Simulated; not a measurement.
# Magnetic state of CoCu2SnS4 from several starts

Aim: find out whether CoCu2SnS4 carries moments, and which collinear order costs least.

Calculated with an electronic-structure code; PBEsol with U = 3.5 eV on Co d and U = 6 eV on Cu d; plane-wave spin-polarised DFT, collinear, default PAW files, self-consistent single point.

Most raw output is cut from this account.

In doubt: couplings from runs with rigid moments are approximate, which bears on exchange couplings and what follows from them.

### 1. Starting point

It takes space group I-42m (No. 121, tetragonal). Conventional cell: a = 5.396 Å, b = 5.396 Å, c = 10.789 Å, α = 90.00°, β = 90.00°, γ = 90.00°. Nearest to Co lie 4 S at 2.34 Å. Nearest to Cu lie 4 S at 2.29 Å. Nearest to Sn lie 4 S at 2.44 Å. Nearest to S lie 2 Cu at 2.29 Å and 1 Co at 2.34 Å and 1 Sn at 2.44 Å. Farther neighbours and most contacts between anions are not listed.

### 2. Start 1: ferro +++

The first start has every moment pointing the same way.

Input file input.yaml:

```yaml
crystal:
  lattice:
    - [-2.6978, 2.6978, 5.3945]
    - [2.6978, -2.6978, 5.3945]
    - [2.6978, 2.6978, -5.3945]
  atoms:
    - { symbol: Co, position: [0.0, 0.0, 0.0], spin: 3.0 }
    - { symbol: Cu, position: [0.75, 0.25, 0.5], spin: 1.0 }
    - { symbol: Cu, position: [0.25, 0.75, 0.5], spin: 1.0 }
    - { symbol: Sn, position: [0.5, 0.5, 0.0] }
    - { symbol: S, position: [0.3753, 0.3753, 0.4842] }
    - { symbol: S, position: [0.6247, 0.1089, 0.0] }
    - { symbol: S, position: [0.8911, 0.8911, 0.5158] }
    - { symbol: S, position: [0.1089, 0.6247, 0.0] }
magnetization:
  spin_polarized: true
kpoints:
  mp_grid: { grid: [8, 8, 8] }
hamiltonian:
  xc: pbesol
  hubbard:
    sites:
      - { species: Co, l: d, u_eff: 3.5 }
      - { species: Cu, l: d, u_eff: 6.0 }
    projectors: ortho-atomic
scf:
  occupations: { method: fermi_dirac, width: 0.1 }
checkpoint:
  write: ground.run
  compress: false
  write_wavefunctions: false
  write_every: 100000
```

Started as:

```
> dft run input.yaml --threads 4 --pin off --max-ram 8192MiB --backend cpu --events-out ev --progress --plain --runs-dir out
```

The job ended after 4.7 min (4 threads of Arm Neoverse N1, shared host; peak memory 3.5 GiB; 18 min of CPU time).

Site moment by atom:

| atom | site moment (μB) |
| --- | --- |
| Co1 | 2.40 |
| Cu2 | 0.03 |
| Cu3 | 0.03 |
| Sn4 | 0.01 |
| S5 | 0.05 |
| S6 | 0.05 |
| S7 | 0.05 |
| S8 | 0.05 |

The run ends ferromagnetic, with moments up to 2.40 μB; some typed moments fell under 0.15 μB.

### 3. Run 2 (ferri +−−)

Opposed moments come next; the k mesh has the same density, so that energies compare.

The shells start from the occupation matrices of the lowest run so far, in the hope that the orders share one orbital state.

Input file input.yaml:

```yaml
crystal:
  lattice:
    - [-2.6978, 2.6978, 5.3945]
    - [2.6978, -2.6978, 5.3945]
    - [2.6978, 2.6978, -5.3945]
  atoms:
    - { symbol: Co, position: [0.0, 0.0, 0.0], spin: 3.0 }
    - { symbol: Cu, position: [0.75, 0.25, 0.5], spin: -1.0 }
    - { symbol: Cu, position: [0.25, 0.75, 0.5], spin: -1.0 }
    - { symbol: Sn, position: [0.5, 0.5, 0.0] }
    - { symbol: S, position: [0.3753, 0.3753, 0.4842] }
    - { symbol: S, position: [0.6247, 0.1089, 0.0] }
    - { symbol: S, position: [0.8911, 0.8911, 0.5158] }
    - { symbol: S, position: [0.1089, 0.6247, 0.0] }
magnetization:
  spin_polarized: true
kpoints:
  mp_grid: { grid: [8, 8, 8] }
hamiltonian:
  xc: pbesol
  hubbard:
    occupation_matrices:
      a0_more:
        matrix:
          - [0.9882, 0.0, 0.0, 0.0, 0.0]
          - [0.0, 0.9906, 0.0, 0.0, 0.0]
          - [0.0, 0.0, 0.9906, 0.0, 0.0]
          - [0.0, 0.0, 0.0, 0.9943, 0.0]
          - [0.0, 0.0, 0.0, 0.0, 0.9927]
      a0_less:
        matrix:
          - [0.974, 0.0, 0.0, 0.0, 0.0]
          - [0.0, 0.1843, 0.0, 0.0, 0.0]
          - [0.0, 0.0, 0.1843, 0.0, 0.0]
          - [0.0, 0.0, 0.0, 0.9873, 0.0]
          - [0.0, 0.0, 0.0, 0.0, 0.1781]
      a1_more:
        matrix:
          - [0.9922, 0.0, 0.0, 0.0, 0.0]
          - [0.0, 0.9874, 0.0, 0.0, 0.0]
          - [0.0, 0.0, 0.9874, 0.0, 0.0]
          - [0.0, 0.0, 0.0, 0.9884, -0.004]
          - [0.0, 0.0, 0.0, -0.004, 0.9845]
      a1_less:
        matrix:
          - [0.9906, 0.0, 0.0, 0.0, 0.0]
          - [0.0, 0.9834, 0.0, 0.0, 0.0]
          - [0.0, 0.0, 0.9834, 0.0, 0.0]
          - [0.0, 0.0, 0.0, 0.9866, -0.0017]
          - [0.0, 0.0, 0.0, -0.0017, 0.9781]
      a2_more:
        matrix:
          - [0.9922, 0.0, 0.0, 0.0, 0.0]
          - [0.0, 0.9874, 0.0, 0.0, 0.0]
          - [0.0, 0.0, 0.9874, 0.0, 0.0]
          - [0.0, 0.0, 0.0, 0.9884, 0.004]
          - [0.0, 0.0, 0.0, 0.004, 0.9845]
      a2_less:
        matrix:
          - [0.9906, 0.0, 0.0, 0.0, 0.0]
          - [0.0, 0.9834, 0.0, 0.0, 0.0]
          - [0.0, 0.0, 0.9834, 0.0, 0.0]
          - [0.0, 0.0, 0.0, 0.9866, 0.0017]
          - [0.0, 0.0, 0.0, 0.0017, 0.9781]
    sites:
      - { site: 0, l: d, u_eff: 3.5, starting_ns: [{ spin: up, occupation_matrix: a0_more }, { spin: down, occupation_matrix: a0_less }] }
      - { site: 1, l: d, u_eff: 6.0, starting_ns: [{ spin: up, occupation_matrix: a1_less }, { spin: down, occupation_matrix: a1_more }] }
      - { site: 2, l: d, u_eff: 6.0, starting_ns: [{ spin: up, occupation_matrix: a2_less }, { spin: down, occupation_matrix: a2_more }] }
    projectors: ortho-atomic
scf:
  occupations: { method: fermi_dirac, width: 0.1 }
  lower_state_search: "off"
checkpoint:
  write: ground.run
  compress: false
  write_wavefunctions: false
  write_every: 100000
```

Elapsed: 1.7 min, on 4 threads; peak memory 1.2 GiB.

Site moment by atom:

| atom | site moment (μB) |
| --- | --- |
| Co1 | 2.40 |
| Cu2 | 0.03 |
| Cu3 | 0.03 |
| Sn4 | 0.01 |
| S5 | 0.05 |
| S6 | 0.05 |
| S7 | 0.05 |
| S8 | 0.05 |

The run ends ferromagnetic, with moments up to 2.40 μB; some typed moments fell under 0.15 μB.

### 4. Start 3: antiferro q=(0,0,1/2) +−+−+−

Wavevectors q are in fractions of the reciprocal vectors of the first cell as typed.

The shells start from the occupation matrices of the lowest run so far, in the hope that the orders share one orbital state.

This order needs a doubled cell of 16 atoms.

Edit input.yaml of step 3 so:

```diff
@@ -4,12 +4,20 @@
     - [2.6978, -2.6978, 5.3945]
-    - [2.6978, 2.6978, -5.3945]
+    - [5.3956, 5.3956, -10.789]
   atoms:
     - { symbol: Co, position: [0.0, 0.0, 0.0], spin: 3.0 }
-    - { symbol: Cu, position: [0.75, 0.25, 0.5], spin: -1.0 }
-    - { symbol: Cu, position: [0.25, 0.75, 0.5], spin: -1.0 }
+    - { symbol: Co, position: [0.0, 0.0, 0.5], spin: -3.0 }
+    - { symbol: Cu, position: [0.75, 0.25, 0.25], spin: 1.0 }
+    - { symbol: Cu, position: [0.75, 0.25, 0.75], spin: -1.0 }
+    - { symbol: Cu, position: [0.25, 0.75, 0.25], spin: 1.0 }
+    - { symbol: Cu, position: [0.25, 0.75, 0.75], spin: -1.0 }
     - { symbol: Sn, position: [0.5, 0.5, 0.0] }
-    - { symbol: S, position: [0.3753, 0.3753, 0.4842] }
+    - { symbol: Sn, position: [0.5, 0.5, 0.5] }
+    - { symbol: S, position: [0.3753, 0.3753, 0.2421] }
+    - { symbol: S, position: [0.3753, 0.3753, 0.7421] }
     - { symbol: S, position: [0.6247, 0.1089, 0.0] }
-    - { symbol: S, position: [0.8911, 0.8911, 0.5158] }
+    - { symbol: S, position: [0.6247, 0.1089, 0.5] }
+    - { symbol: S, position: [0.8911, 0.8911, 0.2579] }
+    - { symbol: S, position: [0.8911, 0.8911, 0.7579] }
     - { symbol: S, position: [0.1089, 0.6247, 0.0] }
+    - { symbol: S, position: [0.1089, 0.6247, 0.5] }
 magnetization:
@@ -17,3 +25,3 @@
 kpoints:
-  mp_grid: { grid: [8, 8, 8] }
+  mp_grid: { grid: [8, 8, 4] }
 hamiltonian:
@@ -66,4 +74,7 @@
       - { site: 0, l: d, u_eff: 3.5, starting_ns: [{ spin: up, occupation_matrix: a0_more }, { spin: down, occupation_matrix: a0_less }] }
-      - { site: 1, l: d, u_eff: 6.0, starting_ns: [{ spin: up, occupation_matrix: a1_less }, { spin: down, occupation_matrix: a1_more }] }
-      - { site: 2, l: d, u_eff: 6.0, starting_ns: [{ spin: up, occupation_matrix: a2_less }, { spin: down, occupation_matrix: a2_more }] }
+      - { site: 1, l: d, u_eff: 3.5, starting_ns: [{ spin: up, occupation_matrix: a0_less }, { spin: down, occupation_matrix: a0_more }] }
+      - { site: 2, l: d, u_eff: 6.0, starting_ns: [{ spin: up, occupation_matrix: a1_more }, { spin: down, occupation_matrix: a1_less }] }
+      - { site: 3, l: d, u_eff: 6.0, starting_ns: [{ spin: up, occupation_matrix: a1_less }, { spin: down, occupation_matrix: a1_more }] }
+      - { site: 4, l: d, u_eff: 6.0, starting_ns: [{ spin: up, occupation_matrix: a2_more }, { spin: down, occupation_matrix: a2_less }] }
+      - { site: 5, l: d, u_eff: 6.0, starting_ns: [{ spin: up, occupation_matrix: a2_less }, { spin: down, occupation_matrix: a2_more }] }
     projectors: ortho-atomic
```

Elapsed: 4.9 min, on 4 threads; peak memory 4 GiB.

Site moment by atom:

| atom | site moment (μB) |
| --- | --- |
| Co1 | 2.39 |
| Co2 | -2.39 |
| Cu3 | 0.00 |
| Cu4 | 0.00 |
| Cu5 | 0.00 |
| Cu6 | 0.00 |
| Sn7 | 0.00 |
| Sn8 | 0.00 |
| S9 | 0.05 |
| S10 | -0.05 |
| S11 | 0.04 |
| S12 | -0.04 |
| S13 | -0.05 |
| S14 | 0.05 |
| S15 | 0.04 |
| S16 | -0.04 |

The run ends antiferromagnetic, with moments up to 2.39 μB; some typed moments fell under 0.15 μB, 1.02 meV an atom below the first run in free energy.

### 5. Order 4, typed as antiferro q=(0,1/2,0) +−−++−

The shells start from the occupation matrices of the lowest run so far, in the hope that the orders share one orbital state.

This order needs a doubled cell of 16 atoms.

This run holds the same structure in another cell (b 6.607 → 13.215 Å, c 13.215 → 6.607 Å).

Input file input.yaml:

```yaml
crystal:
  lattice:
    - [-2.6978, 2.6978, 5.3945]
    - [5.3956, -5.3956, 10.789]
    - [2.6978, 2.6978, -5.3945]
  atoms:
    - { symbol: Co, position: [0.0, 0.0, 0.0], spin: 3.0 }
    - { symbol: Co, position: [0.0, 0.5, 0.0], spin: -3.0 }
    - { symbol: Cu, position: [0.75, 0.125, 0.5], spin: -1.0 }
    - { symbol: Cu, position: [0.75, 0.625, 0.5], spin: 1.0 }
    - { symbol: Cu, position: [0.25, 0.375, 0.5], spin: 1.0 }
    - { symbol: Cu, position: [0.25, 0.875, 0.5], spin: -1.0 }
    - { symbol: Sn, position: [0.5, 0.25, 0.0] }
    - { symbol: Sn, position: [0.5, 0.75, 0.0] }
    - { symbol: S, position: [0.3753, 0.18765, 0.4842] }
    - { symbol: S, position: [0.3753, 0.68765, 0.4842] }
    - { symbol: S, position: [0.6247, 0.05445, 0.0] }
    - { symbol: S, position: [0.6247, 0.55445, 0.0] }
    - { symbol: S, position: [0.8911, 0.44555, 0.5158] }
    - { symbol: S, position: [0.8911, 0.94555, 0.5158] }
    - { symbol: S, position: [0.1089, 0.31235, 0.0] }
    - { symbol: S, position: [0.1089, 0.81235, 0.0] }
magnetization:
  spin_polarized: true
kpoints:
  mp_grid: { grid: [8, 4, 8] }
hamiltonian:
  xc: pbesol
  hubbard:
    occupation_matrices:
      a0_more:
        matrix:
          - [0.9881, 0.0, 0.0, 0.0, 0.0]
          - [0.0, 0.9904, 0.0, 0.0, 0.0]
          - [0.0, 0.0, 0.9904, 0.0, 0.0]
          - [0.0, 0.0, 0.0, 0.9942, 0.0]
          - [0.0, 0.0, 0.0, 0.0, 0.9924]
      a0_less:
        matrix:
          - [0.9737, -0.0002, -0.0002, 0.0, 0.0006]
          - [-0.0002, 0.1848, 0.0029, 0.0002, 0.0]
          - [-0.0002, 0.0029, 0.1848, -0.0002, 0.0]
          - [0.0, 0.0002, -0.0002, 0.9873, 0.0]
          - [0.0006, 0.0, 0.0, 0.0, 0.1832]
      a1_more:
        matrix:
          - [0.9914, 0.0, -0.0008, 0.0, 0.0]
          - [0.0, 0.9855, 0.0, 0.001, -0.0019]
          - [-0.0008, 0.0, 0.9854, -0.0001, 0.0009]
          - [0.0, 0.001, -0.0001, 0.9875, -0.0027]
          - [0.0, -0.0019, 0.0009, -0.0027, 0.981]
      a1_less:
        matrix:
          - [0.9914, 0.0, 0.0008, 0.0, 0.0]
          - [0.0, 0.9855, 0.0, -0.001, 0.0019]
          - [0.0008, 0.0, 0.9854, 0.0001, -0.0009]
          - [0.0, -0.001, 0.0001, 0.9875, -0.0027]
          - [0.0, 0.0019, -0.0009, -0.0027, 0.981]
      a2_more:
        matrix:
          - [0.9914, -0.0008, 0.0, 0.0, 0.0]
          - [-0.0008, 0.9854, 0.0, 0.0001, 0.0009]
          - [0.0, 0.0, 0.9855, -0.001, -0.0019]
          - [0.0, 0.0001, -0.001, 0.9875, 0.0027]
          - [0.0, 0.0009, -0.0019, 0.0027, 0.981]
      a2_less:
        matrix:
          - [0.9914, 0.0008, 0.0, 0.0, 0.0]
          - [0.0008, 0.9854, 0.0, -0.0001, -0.0009]
          - [0.0, 0.0, 0.9855, 0.001, 0.0019]
          - [0.0, -0.0001, 0.001, 0.9875, 0.0027]
          - [0.0, -0.0009, 0.0019, 0.0027, 0.981]
    sites:
      - { site: 0, l: d, u_eff: 3.5, starting_ns: [{ spin: up, occupation_matrix: a0_more }, { spin: down, occupation_matrix: a0_less }] }
      - { site: 1, l: d, u_eff: 3.5, starting_ns: [{ spin: up, occupation_matrix: a0_less }, { spin: down, occupation_matrix: a0_more }] }
      - { site: 2, l: d, u_eff: 6.0, starting_ns: [{ spin: up, occupation_matrix: a1_less }, { spin: down, occupation_matrix: a1_more }] }
      - { site: 3, l: d, u_eff: 6.0, starting_ns: [{ spin: up, occupation_matrix: a1_more }, { spin: down, occupation_matrix: a1_less }] }
      - { site: 4, l: d, u_eff: 6.0, starting_ns: [{ spin: up, occupation_matrix: a2_more }, { spin: down, occupation_matrix: a2_less }] }
      - { site: 5, l: d, u_eff: 6.0, starting_ns: [{ spin: up, occupation_matrix: a2_less }, { spin: down, occupation_matrix: a2_more }] }
    projectors: ortho-atomic
scf:
  occupations: { method: fermi_dirac, width: 0.1 }
  lower_state_search: "off"
checkpoint:
  write: ground.run
  compress: false
  write_wavefunctions: false
  write_every: 100000
```

It took 8.9 min on 4 threads; peak memory 6.2 GiB.

Residual by cycle:

cycle, log10 residual and a bar from the least value:
```
        1        1.3 ##############################
        2        0.7 ############################
        4       -0.5 #######################
        5       -0.8 ######################
        7       -1.6 ####################
        8       -2.6 ################
       10       -3.5 #############
       11       -3.6 #############
       13       -5.3 ######
       14       -5.4 ######
       16       -7.0 
       17       -6.9 #
```

The run was cut off at its time limit.

After 17 cycles the residual stands at 1.4e-7.

### 6. Run 5 (ferro +++)

The density is converged from the given moments; the state reached depends on that start.

The same order again, its shells started from the orbital state of the lowest run.

Input file input.yaml:

```yaml
crystal:
  lattice:
    - [-2.6978, 2.6978, 5.3945]
    - [2.6978, -2.6978, 5.3945]
    - [2.6978, 2.6978, -5.3945]
  atoms:
    - { symbol: Co, position: [0.0, 0.0, 0.0], spin: 3.0 }
    - { symbol: Cu, position: [0.75, 0.25, 0.5], spin: 1.0 }
    - { symbol: Cu, position: [0.25, 0.75, 0.5], spin: 1.0 }
    - { symbol: Sn, position: [0.5, 0.5, 0.0] }
    - { symbol: S, position: [0.3753, 0.3753, 0.4842] }
    - { symbol: S, position: [0.6247, 0.1089, 0.0] }
    - { symbol: S, position: [0.8911, 0.8911, 0.5158] }
    - { symbol: S, position: [0.1089, 0.6247, 0.0] }
magnetization:
  spin_polarized: true
kpoints:
  mp_grid: { grid: [8, 8, 8] }
hamiltonian:
  xc: pbesol
  hubbard:
    occupation_matrices:
      a0_more:
        matrix:
          - [0.9881, 0.0, 0.0, 0.0, 0.0]
          - [0.0, 0.9904, 0.0, 0.0, 0.0]
          - [0.0, 0.0, 0.9904, 0.0, 0.0]
          - [0.0, 0.0, 0.0, 0.9942, 0.0]
          - [0.0, 0.0, 0.0, 0.0, 0.9924]
      a0_less:
        matrix:
          - [0.9737, -0.0002, -0.0002, 0.0, 0.0006]
          - [-0.0002, 0.1848, 0.0029, 0.0002, 0.0]
          - [-0.0002, 0.0029, 0.1848, -0.0002, 0.0]
          - [0.0, 0.0002, -0.0002, 0.9873, 0.0]
          - [0.0006, 0.0, 0.0, 0.0, 0.1832]
      a1_more:
        matrix:
          - [0.9914, 0.0, -0.0008, 0.0, 0.0]
          - [0.0, 0.9855, 0.0, 0.001, -0.0019]
          - [-0.0008, 0.0, 0.9854, -0.0001, 0.0009]
          - [0.0, 0.001, -0.0001, 0.9875, -0.0027]
          - [0.0, -0.0019, 0.0009, -0.0027, 0.981]
      a1_less:
        matrix:
          - [0.9914, 0.0, 0.0008, 0.0, 0.0]
          - [0.0, 0.9855, 0.0, -0.001, 0.0019]
          - [0.0008, 0.0, 0.9854, 0.0001, -0.0009]
          - [0.0, -0.001, 0.0001, 0.9875, -0.0027]
          - [0.0, 0.0019, -0.0009, -0.0027, 0.981]
      a2_more:
        matrix:
          - [0.9914, -0.0008, 0.0, 0.0, 0.0]
          - [-0.0008, 0.9854, 0.0, 0.0001, 0.0009]
          - [0.0, 0.0, 0.9855, -0.001, -0.0019]
          - [0.0, 0.0001, -0.001, 0.9875, 0.0027]
          - [0.0, 0.0009, -0.0019, 0.0027, 0.981]
      a2_less:
        matrix:
          - [0.9914, 0.0008, 0.0, 0.0, 0.0]
          - [0.0008, 0.9854, 0.0, -0.0001, -0.0009]
          - [0.0, 0.0, 0.9855, 0.001, 0.0019]
          - [0.0, -0.0001, 0.001, 0.9875, 0.0027]
          - [0.0, -0.0009, 0.0019, 0.0027, 0.981]
    sites:
      - { site: 0, l: d, u_eff: 3.5, starting_ns: [{ spin: up, occupation_matrix: a0_more }, { spin: down, occupation_matrix: a0_less }] }
      - { site: 1, l: d, u_eff: 6.0, starting_ns: [{ spin: up, occupation_matrix: a1_more }, { spin: down, occupation_matrix: a1_less }] }
      - { site: 2, l: d, u_eff: 6.0, starting_ns: [{ spin: up, occupation_matrix: a2_more }, { spin: down, occupation_matrix: a2_less }] }
    projectors: ortho-atomic
scf:
  occupations: { method: fermi_dirac, width: 0.1 }
  lower_state_search: "off"
checkpoint:
  write: ground.run
  compress: false
  write_wavefunctions: false
  write_every: 100000
```

It took 6 min on 4 threads; peak memory 2.2 GiB; 23 min of CPU time.

The run ends ferromagnetic, with moments up to 2.40 μB; some typed moments fell under 0.15 μB.

It ends on the same state as the earlier run of this order.

### 7. Start 6: ferri +−−

A self-consistent run from these starting moments shows which magnetic state they lead to.

An open shell under U can end in several orbital states, so this order is run again from the occupation matrices of the lowest run so far.

Edit input.yaml of step 6 so:

```diff
@@ -7,4 +7,4 @@
     - { symbol: Co, position: [0.0, 0.0, 0.0], spin: 3.0 }
-    - { symbol: Cu, position: [0.75, 0.25, 0.5], spin: 1.0 }
-    - { symbol: Cu, position: [0.25, 0.75, 0.5], spin: 1.0 }
+    - { symbol: Cu, position: [0.75, 0.25, 0.5], spin: -1.0 }
+    - { symbol: Cu, position: [0.25, 0.75, 0.5], spin: -1.0 }
     - { symbol: Sn, position: [0.5, 0.5, 0.0] }
@@ -66,4 +66,4 @@
       - { site: 0, l: d, u_eff: 3.5, starting_ns: [{ spin: up, occupation_matrix: a0_more }, { spin: down, occupation_matrix: a0_less }] }
-      - { site: 1, l: d, u_eff: 6.0, starting_ns: [{ spin: up, occupation_matrix: a1_more }, { spin: down, occupation_matrix: a1_less }] }
-      - { site: 2, l: d, u_eff: 6.0, starting_ns: [{ spin: up, occupation_matrix: a2_more }, { spin: down, occupation_matrix: a2_less }] }
+      - { site: 1, l: d, u_eff: 6.0, starting_ns: [{ spin: up, occupation_matrix: a1_less }, { spin: down, occupation_matrix: a1_more }] }
+      - { site: 2, l: d, u_eff: 6.0, starting_ns: [{ spin: up, occupation_matrix: a2_less }, { spin: down, occupation_matrix: a2_more }] }
     projectors: ortho-atomic
```

It took 4.1 min on 4 threads; peak memory 2.3 GiB; 16 min of CPU time.

The run ends ferromagnetic, with moments up to 2.40 μB; some typed moments fell under 0.15 μB.

It ends on the same state as the earlier run of this order.

### 8. The states side by side

Lowest of the starts tried; no proof of the ground state; magnetic atoms are those with over 0.25 μB in the lowest state with moments; «order kept» is no where a typed moment turned over or fell under 0.15 μB. Ranking, by row:

| typed order | final state | order kept | energy over the lowest (meV an atom) | energy (meV a magnetic atom) | largest moment (μB) | net moment (μB a cell) | atoms |
| --- | --- | --- | --- | --- | --- | --- | --- |
| antiferro q=(0,0,1/2) +-+-+- | antiferromagnetic | no | 0 | 0 | 2.394 | 0 | 16 |
| ferro +++ | ferromagnetic | no | 1.018 | 8.142 | 2.401 | 2.996 | 8 |
| ferri +-- | ferromagnetic | no | 1.018 | 8.142 | 2.401 | 2.996 | 8 |

### 9. Summary of results

- lowest of the finished runs: antiferromagnetic (typed antiferro q=(0,0,1/2) +−+−+−)
- largest site moment in that state: 2.39 μB
- net moment a cell in that state: 0 μB
- next state: ferromagnetic, 8.14 meV a magnetic atom higher

Of the runs that finished, the antiferromagnetic state from the start «antiferro q=(0,0,1/2) +−+−+−» lies lowest, with moments up to 2.39 μB, 8.1 meV a magnetic atom below the next, a ferromagnetic state. A coupling run on the lowest state with moments reads a negative rotation (-15 meV a cell at q = (0.00, -0.50, 0.00) of its cell, a point of a coarse mesh), so another order, collinear or not, may lie lower; for orders in the ranking the self-consistent energies outweigh this reading. Not in the ranking, since the run did not finish: «antiferro q=(0,1/2,0) +−−++−». When it was cut, «antiferro q=(0,1/2,0) +−−++−» had a Harris–Foulkes energy 0.83 meV an atom below the lowest ranked state, so the ranking may miss the ground state.

What this leaves open: Only 2 distinct collinear end states were compared; further patterns, canted and longer-period orders are not in the ranking. The cell is a database entry; whether it is the phase that this substance takes at low temperature was not checked, so the results belong to this structure alone. The program's own search for lower states was off in the run that this rests on.

[Logs and program files are shortened in this print: banners, set-up blocks, solver, clock and traceback lines can be left out without a mark of their own.]

[Logs are printed without paths, hosts, clocks, repeated set-up lines and the standing remarks that a program may print on its own settings, such as how far it seeks lower states.]

[Hosts, paths, dates, database ids (printed as entryN), source tags and the programs' standing remarks are cut or masked in the printed files.]

[Where a cell is said to come from a database of computed structures, the database is the Materials Project.]
